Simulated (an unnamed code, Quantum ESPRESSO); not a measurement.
# Rb2Te (Fm-3m): Raman and infrared activity, part 2 of 3

Which lines does Rb2Te (Fm-3m) show in Raman and infrared spectra?

Quantum ESPRESSO 8.0 development, patched; DFT LDA, scalar-relativistic, plane waves, PseudoDojo norm-conserving pseudopotentials.

So far. Step 2 (A first look): A gap of 1.6 eV opens on this mesh, so the crystal is taken as an insulator; the start stands at -1.4 GPa. Step 4 (Self-consistent run for the response): The cell stands at -0.13 GPa, close enough for phonons. The relaxed cell has a = 8.262 Å (conventional setting).

## (5) Zone-centre response

At q = 0 one unit cell holds all displacements; symmetry groups them into irreducible representations that are solved one by one. The response to a field gives ε∞ and the Born charges, which polar modes need. Third-order response adds the Raman tensors.

File ph.in:

```
phonons
&INPUTPH
  prefix = 'x'
  outdir = './tmp'
  fildyn = 'g.dyn'
  tr2_ph = 1.0d-18
  epsil  = .true.
  lraman = .true.
  elop   = .true.
/
0.000000000 0.000000000 0.000000000
```

Started as:

```sh
$ OMP_NUM_THREADS=1 mpirun -n 8 ph.x -nk 8 -in ph.in > ph.out
```

What it wrote:

```text
[banners, grids, parts of the stress and lines that vanish by symmetry left out]
[banner, memory and clock lines left out]
Program PHONON v.8.0dev

[...]
(   1q-points):
[...]
Exchange-correlation= PW
                           (   1   4   0   0   0   0   0)
[...]
kinetic-energy cut-off    =      68.0000  Ry
     charge density cut-off    =     272.0000  Ry
     convergence threshold     =      1.0E-18
[...]
Exchange-correlation= PW
                           (   1   4   0   0   0   0   0)
[...]
q = (   0.0000000   0.0000000   0.0000000 )
     49 Sym.Ops. (with q -> -q+G )
     G cutoff =  839.8270  (  71921 G-vectors)     FFT grid: ( 60, 60, 60)
     number of k points=    16
[...]
Mode symmetry, O_h (m-3m)  point group:
[...]
Dielectric constant
[...]
End of electric fields calculation
          Dielectric constant in cartesian axis
          (       3.624127532      -0.000000000       0.000000000 )
          (      -0.000000000       3.624127532      -0.000000000 )
          (       0.000000000      -0.000000000       3.624127532 )
          Effective charges (d Force / dE) in cartesian axis without acoustic sum rule applied (asr)
           atom    1  Rb    Mean Z*:        0.94266
      Ex  (        0.94266        0.00000        0.00000 )
      Ey  (       -0.00000        0.94266        0.00000 )
      Ez  (        0.00000        0.00000        0.94266 )
           atom    2  Rb    Mean Z*:        0.94266
      Ex  (        0.94266        0.00000       -0.00000 )
      Ey  (       -0.00000        0.94266       -0.00000 )
      Ez  (       -0.00000       -0.00000        0.94266 )
           atom    3  Te    Mean Z*:       -1.88607
      Ex  (       -1.88607       -0.00000       -0.00000 )
      Ey  (       -0.00000       -1.88607        0.00000 )
      Ez  (       -0.00000        0.00000       -1.88607 )
          Effective charges Sum: Mean:       -0.00075
[...]
Effective charges (d Force / dE) in cartesian axis with asr applied:
           atom    1  Rb    Mean Z*:        0.94291
[...]
atom    2  Rb    Mean Z*:        0.94291
[...]
atom    3  Te    Mean Z*:       -1.88582
[...]
Dielectric constant from finite-differences
          (       3.624240745       0.000000000      -0.000000000 )
          (       0.000000000       3.624240745       0.000000000 )
          (      -0.000000000       0.000000000       3.624240745 )
[...]
(      -0.000000000      -0.000000000      -0.000000000 )
          (       0.000000000      -0.000000000       0.000000000 )
          (       0.000000000      -0.000000000       0.000000000 )
          (       0.000000000       0.000000000      -0.000000000 )
          (      -0.000000000       0.000000000      -0.000000000 )
          (       0.000000000      -0.000000000       0.000000000 )
          (      -0.000000000      -0.000000000      -0.000000000 )
          (       0.000000000       0.000000000       0.000000000 )
[...]
(       0.000000000      -0.000000000       0.000000000 )
          (       0.000000000       0.000000000       0.000000000 )
          (       0.000000000      -0.000000000      -0.000000000 )
          (      -0.000000000      -0.000000000      -0.000000000 )
          (       0.000000000       0.000000000       0.000000000 )
[...]
Representation #   1 modes #   1   2   3
[...]
End of self-consistent calculation
     Convergence has been achieved
     Representation #   2 modes #   4   5   6
[...]
End of self-consistent calculation
     Convergence has been achieved
     Representation #   3 modes #   7   8   9
[...]
End of self-consistent calculation
     Convergence has been achieved
[...]
Dielectric constant in cartesian axis
          (       3.624127532      -0.000000000       0.000000000 )
          (      -0.000000000       3.624127532      -0.000000000 )
          (       0.000000000      -0.000000000       3.624127532 )
          Effective charges (d Force / dE) in cartesian axis without acoustic sum rule applied (asr)
           atom    1  Rb    Mean Z*:        0.94266
      Ex  (        0.94266        0.00000        0.00000 )
      Ey  (       -0.00000        0.94266        0.00000 )
      Ez  (        0.00000        0.00000        0.94266 )
           atom    2  Rb    Mean Z*:        0.94266
      Ex  (        0.94266        0.00000       -0.00000 )
      Ey  (       -0.00000        0.94266       -0.00000 )
      Ez  (       -0.00000       -0.00000        0.94266 )
           atom    3  Te    Mean Z*:       -1.88607
      Ex  (       -1.88607       -0.00000       -0.00000 )
      Ey  (       -0.00000       -1.88607        0.00000 )
      Ez  (       -0.00000        0.00000       -1.88607 )
          Effective charges Sum: Mean:       -0.00075
[...]
Effective charges (d Force / dE) in cartesian axis with asr applied:
           atom    1  Rb    Mean Z*:        0.94291
[...]
atom    2  Rb    Mean Z*:        0.94291
[...]
atom    3  Te    Mean Z*:       -1.88582
[...]
q = (    0.000000000   0.000000000   0.000000000 )
[...]
freq (    1) =       0.031689 [THz] =       1.057030 [cm-1]
     freq (    2) =       0.031689 [THz] =       1.057030 [cm-1]
     freq (    3) =       0.031689 [THz] =       1.057030 [cm-1]
     freq (    4) =       2.279680 [THz] =      76.041930 [cm-1]
     freq (    5) =       2.279680 [THz] =      76.041930 [cm-1]
     freq (    6) =       2.279680 [THz] =      76.041930 [cm-1]
     freq (    7) =       2.727232 [THz] =      90.970681 [cm-1]
     freq (    8) =       2.727232 [THz] =      90.970681 [cm-1]
     freq (    9) =       2.727232 [THz] =      90.970681 [cm-1]
[...]
Mode symmetry, O_h (m-3m)  point group:
     freq (   1-   3) =          1.1  [cm-1]   --> T_1u G_15  G_4- I
     freq (   4-   6) =         76.0  [cm-1]   --> T_2g G_25' G_5+ R
     freq (   7-   9) =         91.0  [cm-1]   --> T_1u G_15  G_4- I
```

Numbers from this step:

| Property | Result |
| --- | --- |
| miss of the charge sum rule | 7.50e-4 e |
| largest acoustic frequency at the zone centre before the sum rule | 1.06 cm⁻¹ |
| highest optical zone-centre mode (no LO-TO term) | 90.97 cm⁻¹ |
| lowest optical zone-centre mode | 76.04 cm⁻¹ |
| mean high-frequency dielectric constant | 3.624 |
| largest Born charge in size (third of the trace) | 1.886 e |

Born charge (rows field, columns displacement), before the sum rule (e), principal values of the symmetric part by kind of site:

| atom | atoms with these values | low | middle | high | mean |
| --- | --- | --- | --- | --- | --- |
| Rb1 | 2 | 0.94 | 0.94 | 0.94 | 0.94 |
| Te3 | 1 | -1.89 | -1.89 | -1.89 | -1.89 |

In full for Te3:

```
-1.89  0.00  0.00
 0.00 -1.89  0.00
 0.00  0.00 -1.89
```

High-frequency dielectric tensor:

```
3.62 0.00 0.00
0.00 3.62 0.00
0.00 0.00 3.62
```

The acoustic modes at Γ come out as far as 1.1 cm⁻¹ from zero, where they should vanish, a small numerical error; the Born charges miss their sum rule by 7.5e-4 e, which is good.

## (6) Modes with the sum rule

A rigid shift of the crystal must cost nothing, but grids and finite bases break this; the acoustic sum rule is imposed before the matrix is diagonalised again. With Born charges the intensities follow, and the static dielectric tensor.

File dynmat.in:

```
&INPUT
  fildyn = 'g.dyn'
  asr    = 'simple'
  fileig = 'dynmat.eig'
  lperm  = .true.
/
```

Started as:

```sh
$ dynmat.x -in dynmat.in > dynmat.out
```

What it wrote:

```text
[banner, memory and clock lines left out]
Program DYNMAT v.8.0dev

     Reading Dynamical Matrix from file g.dyn
     ...Force constants read
     ...epsilon and Z* read
     ...Raman cross sections read
     A direction for q was not specified:TO-LO splitting will be absent

     Polarizability (A^3 units)
     multiply by 0.533416 for Clausius-Mossotti correction (not under assume_isolated = 'mt')
        29.446555   -0.000000    0.000000
        -0.000000   29.446555   -0.000000
         0.000000   -0.000000   29.446555

     IR activities are in (D/A)^2/amu units
     Raman activities are in A^4/amu units
     multiply Raman by 0.080959 for Clausius-Mossotti correction (not under assume_isolated = 'mt')

# mode   [cm-1]    [THz]      IR          Raman   depol.fact
    1     -0.00   -0.0000    0.0000         0.0000    0.7484
    2      0.00    0.0000    0.0000         0.0000    0.3916
    3      0.00    0.0000    0.0000         0.0000    0.7330
    4     76.05    2.2798    0.0000         0.9970    0.7500
    5     76.05    2.2798    0.0000         0.9970    0.7500
    6     76.05    2.2798    0.0000         0.9970    0.7500
    7     90.96    2.7269    1.1230         0.0000    0.6630
    8     90.96    2.7269    1.1230         0.0000    0.3916
    9     90.96    2.7269    1.1230         0.0000    0.7497

Electronic dielectric permittivity tensor (relative, adimensional)
         3.624128   -0.000000    0.000000
        -0.000000    3.624128   -0.000000
         0.000000   -0.000000    3.624128

 ... with zone-center polar mode contributions
         5.677023    0.000000    0.000000
         0.000000    5.677023    0.000000
         0.000000    0.000000    5.677023

)
 **************************************************************************
```

Numbers from this step:

| Item | Value |
| --- | --- |
| highest optical zone-centre mode (no LO-TO term) | 90.96 cm⁻¹ |
| lowest optical zone-centre mode | 76.05 cm⁻¹ |
| mean static dielectric constant | 5.677 |

Unit eigenvectors of the mass-weighted matrix after the sum rule; no LO-TO term. Modes at Γ, with each element's share of the kinetic energy:

| mode | frequency (cm⁻¹) | symmetry | Rb % | Te % |
| --- | --- | --- | --- | --- |
| 1 | 0.0 | acoustic | 57 | 43 |
| 2 | 0.0 | acoustic | 57 | 43 |
| 3 | 0.0 | acoustic | 57 | 43 |
| 4 | 76.0 | T2g | 100 | 0 |
| 5 | 76.0 | T2g | 100 | 0 |
| 6 | 76.0 | T2g | 100 | 0 |
| 7 | 91.0 | T1u | 43 | 57 |
| 8 | 91.0 | T1u | 43 | 57 |
| 9 | 91.0 | T1u | 43 | 57 |

Displacements in mode 6 (76.0 cm⁻¹), the largest set to 1:
```
Rb1  0.14 -0.34  1.00
Rb2 -0.14  0.34 -1.00
Te3  0.00  0.00  0.00
```

Displacements in mode 8 (91.0 cm⁻¹), the largest set to 1:
```
Rb1  0.00  0.00 -0.75
Rb2  0.00  0.00 -0.75
Te3  0.00  0.00  1.00
```

Degenerate modes summed, no LO-TO term. Lines of the infrared spectrum (strongest = 100):

| position (cm⁻¹) | lines merged | label | IR intensity, relative |
| --- | --- | --- | --- |
| 76 | 3 | T2g | 0.0 |
| 91 | 3 | T1u | 100 |

Degenerate modes summed. Lines of the Raman spectrum (strongest = 100):

| position (cm⁻¹) | lines merged | label | Raman activity, relative |
| --- | --- | --- | --- |
| 76 | 3 | T2g | 100 |
| 91 | 3 | T1u | 0.0 |

Static dielectric tensor (ions relaxed, fixed cell):

```
5.68 0.00 0.00
0.00 5.68 0.00
0.00 0.00 5.68
```

The rule moves no optical mode by more than 0.1 cm⁻¹.

## (7) Sum rules set otherwise (asr no)

Without the rule the raw error of the acoustic modes shows.

File dynmat.in:

```
&INPUT
  fildyn = 'g.dyn'
  asr    = 'no'
  fileig = 'dynmat.eig'
  lperm  = .true.
/
```

Started as:

```sh
$ dynmat.x -in dynmat.in > dynmat.out
```

What it wrote:

```text
[banner, memory and clock lines left out]
Program DYNMAT v.8.0dev

     Reading Dynamical Matrix from file g.dyn
     ...Force constants read
     ...epsilon and Z* read
     ...Raman cross sections read
     A direction for q was not specified:TO-LO splitting will be absent

     Polarizability (A^3 units)
     multiply by 0.533416 for Clausius-Mossotti correction (not under assume_isolated = 'mt')
        29.446555   -0.000000    0.000000
        -0.000000   29.446555   -0.000000
         0.000000   -0.000000   29.446555

     IR activities are in (D/A)^2/amu units
     Raman activities are in A^4/amu units
     multiply Raman by 0.080959 for Clausius-Mossotti correction (not under assume_isolated = 'mt')

# mode   [cm-1]    [THz]      IR          Raman   depol.fact
    1      1.06    0.0317    0.0000         0.0000    0.7436
    2      1.06    0.0317    0.0000         0.0000    0.6797
    3      1.06    0.0317    0.0000         0.0000    0.3946
    4     76.04    2.2797    0.0000         0.9970    0.7500
    5     76.04    2.2797    0.0000         0.9970    0.7500
    6     76.04    2.2797    0.0000         0.9970    0.7500
    7     90.97    2.7272    1.1229         0.0000    0.7486
    8     90.97    2.7272    1.1229         0.0000    0.7429
    9     90.97    2.7272    1.1229         0.0000    0.3764

Electronic dielectric permittivity tensor (relative, adimensional)
         3.624128   -0.000000    0.000000
        -0.000000    3.624128   -0.000000
         0.000000   -0.000000    3.624128

 ... with zone-center polar mode contributions
         5.676431   -0.000000   -0.000000
        -0.000000    5.676431   -0.000000
        -0.000000   -0.000000    5.676431

)
 **************************************************************************
```

Numbers from this step:

* highest optical zone-centre mode (no LO-TO term): 90.97 cm⁻¹
* lowest optical zone-centre mode: 76.04 cm⁻¹
* mean static dielectric constant: 5.676

Zone-centre frequencies as printed; negative means imaginary. Modes:

| mode | frequency (cm⁻¹) |
| --- | --- |
| 1 | 1.06 |
| 2 | 1.06 |
| 3 | 1.06 |
| 4 | 76.04 |
| 5 | 76.04 |
| 6 | 76.04 |
| 7 | 90.97 |
| 8 | 90.97 |
| 9 | 90.97 |

Against the first rule no mode moves by more than 1.1 cm⁻¹.

## (8) Sum rules set otherwise: a sum rule for molecules or wires on a crystal

This rule also removes rotations, which suits wires and not a crystal; it is tried to see the harm.

File dynmat.in:

```
&INPUT
  fildyn = 'g.dyn'
  asr    = 'one-dim'
  fileig = 'dynmat.eig'
  lperm  = .true.
/
```

Started as:

```sh
$ dynmat.x -in dynmat.in > dynmat.out
```

What it wrote:

```text
[banner, memory and clock lines left out]
Program DYNMAT v.8.0dev

     Reading Dynamical Matrix from file g.dyn
     ...Force constants read
     ...epsilon and Z* read
     ...Raman cross sections read
asr rotation axis in 1D system=    3
     For the rotational sum rules    2 atoms are taken in another cell, next to their neighbours
     Acoustic Sum Rule: || Z*(ASR) - Z*(orig)|| =    7.548208E-04
     Acoustic Sum Rule: ||dyn(ASR) - dyn(orig)||=    3.740508E-02
     Message from routine dynmat:
     WARNING: the charges keep any dipole. Ignore the strengths of the modes set to zero; with q typed a rigid rotation may get a frequency
     A direction for q was not specified:TO-LO splitting will be absent

     Polarizability (A^3 units)
     multiply by 0.533416 for Clausius-Mossotti correction (not under assume_isolated = 'mt')
        29.446555   -0.000000    0.000000
        -0.000000   29.446555   -0.000000
         0.000000   -0.000000   29.446555

     IR activities are in (D/A)^2/amu units
     Raman activities are in A^4/amu units
     multiply Raman by 0.080959 for Clausius-Mossotti correction (not under assume_isolated = 'mt')

# mode   [cm-1]    [THz]      IR          Raman   depol.fact
    1     -0.00   -0.0000    0.0000         0.4607    0.7500
    2     -0.00   -0.0000    0.0000         0.0000    0.3916
    3      0.00    0.0000    0.0000         0.4929    0.7500
    4      0.00    0.0000    0.0000         0.0435    0.7500
    5     76.04    2.2797    0.0000         0.9970    0.7500
    6     76.04    2.2797    0.0000         0.9970    0.7500
    7     90.98    2.7274    1.1230         0.0000    0.7500
    8     90.98    2.7274    1.1230         0.0000    0.7500
    9     90.98    2.7274    1.1230         0.0000    0.3916

Electronic dielectric permittivity tensor (relative, adimensional)
         3.624128   -0.000000    0.000000
        -0.000000    3.624128   -0.000000
         0.000000   -0.000000    3.624128

 ... with zone-center polar mode contributions
         5.676368    0.000000    0.000000
         0.000000    5.676368   -0.000000
         0.000000   -0.000000    5.676368
```

The program raised no error, yet the settings are not those of a careful run.

The fault: a sum rule for molecules or wires on a crystal; 1 optical mode is projected out to zero frequency, as if it were a rotation.

For a crystal the rule has to be 'simple' or 'crystal'.

Zone-centre frequencies as printed; negative means imaginary. Modes:

| mode | frequency (cm⁻¹) |
| --- | --- |
| 1 | 0 |
| 2 | 0 |
| 3 | 0 |
| 4 | 0 |
| 5 | 76.04 |
| 6 | 76.04 |
| 7 | 90.98 |
| 8 | 90.98 |
| 9 | 90.98 |

## (9) Modes along a direction of q (1 0 0)

A longitudinal polar mode sets up a macroscopic field that stiffens it; the term hangs on the direction from which q goes to zero.

File dynmat.in:

```
&INPUT
  fildyn = 'g.dyn'
  asr    = 'simple'
  fileig = 'dynmat.eig'
  q(1)   = 1.0
  q(2)   = 0.0
  q(3)   = 0.0
/
```

Started as:

```sh
$ dynmat.x -in dynmat.in > dynmat.out
```

What it wrote:

```text
[banner, memory and clock lines left out]
Program DYNMAT v.8.0dev

     Reading Dynamical Matrix from file g.dyn
     ...Force constants read
     ...epsilon and Z* read
     ...Raman cross sections read

     Polarizability (A^3 units)
     multiply by 0.533416 for Clausius-Mossotti correction (not under assume_isolated = 'mt')
        29.446555   -0.000000    0.000000
        -0.000000   29.446555   -0.000000
         0.000000   -0.000000   29.446555

     IR activities are in (D/A)^2/amu units
     Raman activities are in A^4/amu units
     multiply Raman by 0.080959 for Clausius-Mossotti correction (not under assume_isolated = 'mt')

# mode   [cm-1]    [THz]      IR          Raman   depol.fact
    1     -0.00   -0.0000    0.0000         0.0000    0.7429
    2      0.00    0.0000    0.0000         0.0000    0.7159
    3      0.00    0.0000    0.0000         0.0000    0.3916
    4     76.05    2.2798    0.0000         0.9970    0.7500
    5     76.05    2.2798    0.0000         0.9970    0.7500
    6     76.05    2.2798    0.0000         0.9970    0.7500
    7     90.96    2.7269    1.1230         0.0000    0.7342
    8     90.96    2.7269    1.1230         0.0000    0.3916
    9    113.84    3.4130    1.1230         0.0000    0.7473

[end of the log left out, with the tail of the file of modes that dynmat.x writes under the same name]
```

This step gave:

```
highest mode moved by the LO-TO term : 113.8 cm⁻¹
```

Zone-centre frequencies as printed; negative means imaginary. Modes:

| mode | frequency (cm⁻¹) |
| --- | --- |
| 1 | 0 |
| 2 | 0 |
| 3 | 0 |
| 4 | 76.05 |
| 5 | 76.05 |
| 6 | 76.05 |
| 7 | 90.96 |
| 8 | 90.96 |
| 9 | 113.8 |

The field moves one mode, from 91 to 114 cm⁻¹; the others stay.

(Part 2 of 3 ends here.)

[Host names and launcher messages were left out of these logs when they were recorded.]

[Logs are printed without paths, hosts, clocks, repeated set-up lines and the standing remarks that a program may print on its own settings, such as how far it seeks lower states.]

[Hosts, paths, dates, database ids (printed as entryN), source tags and the programs' standing remarks are cut or masked in the printed files.]
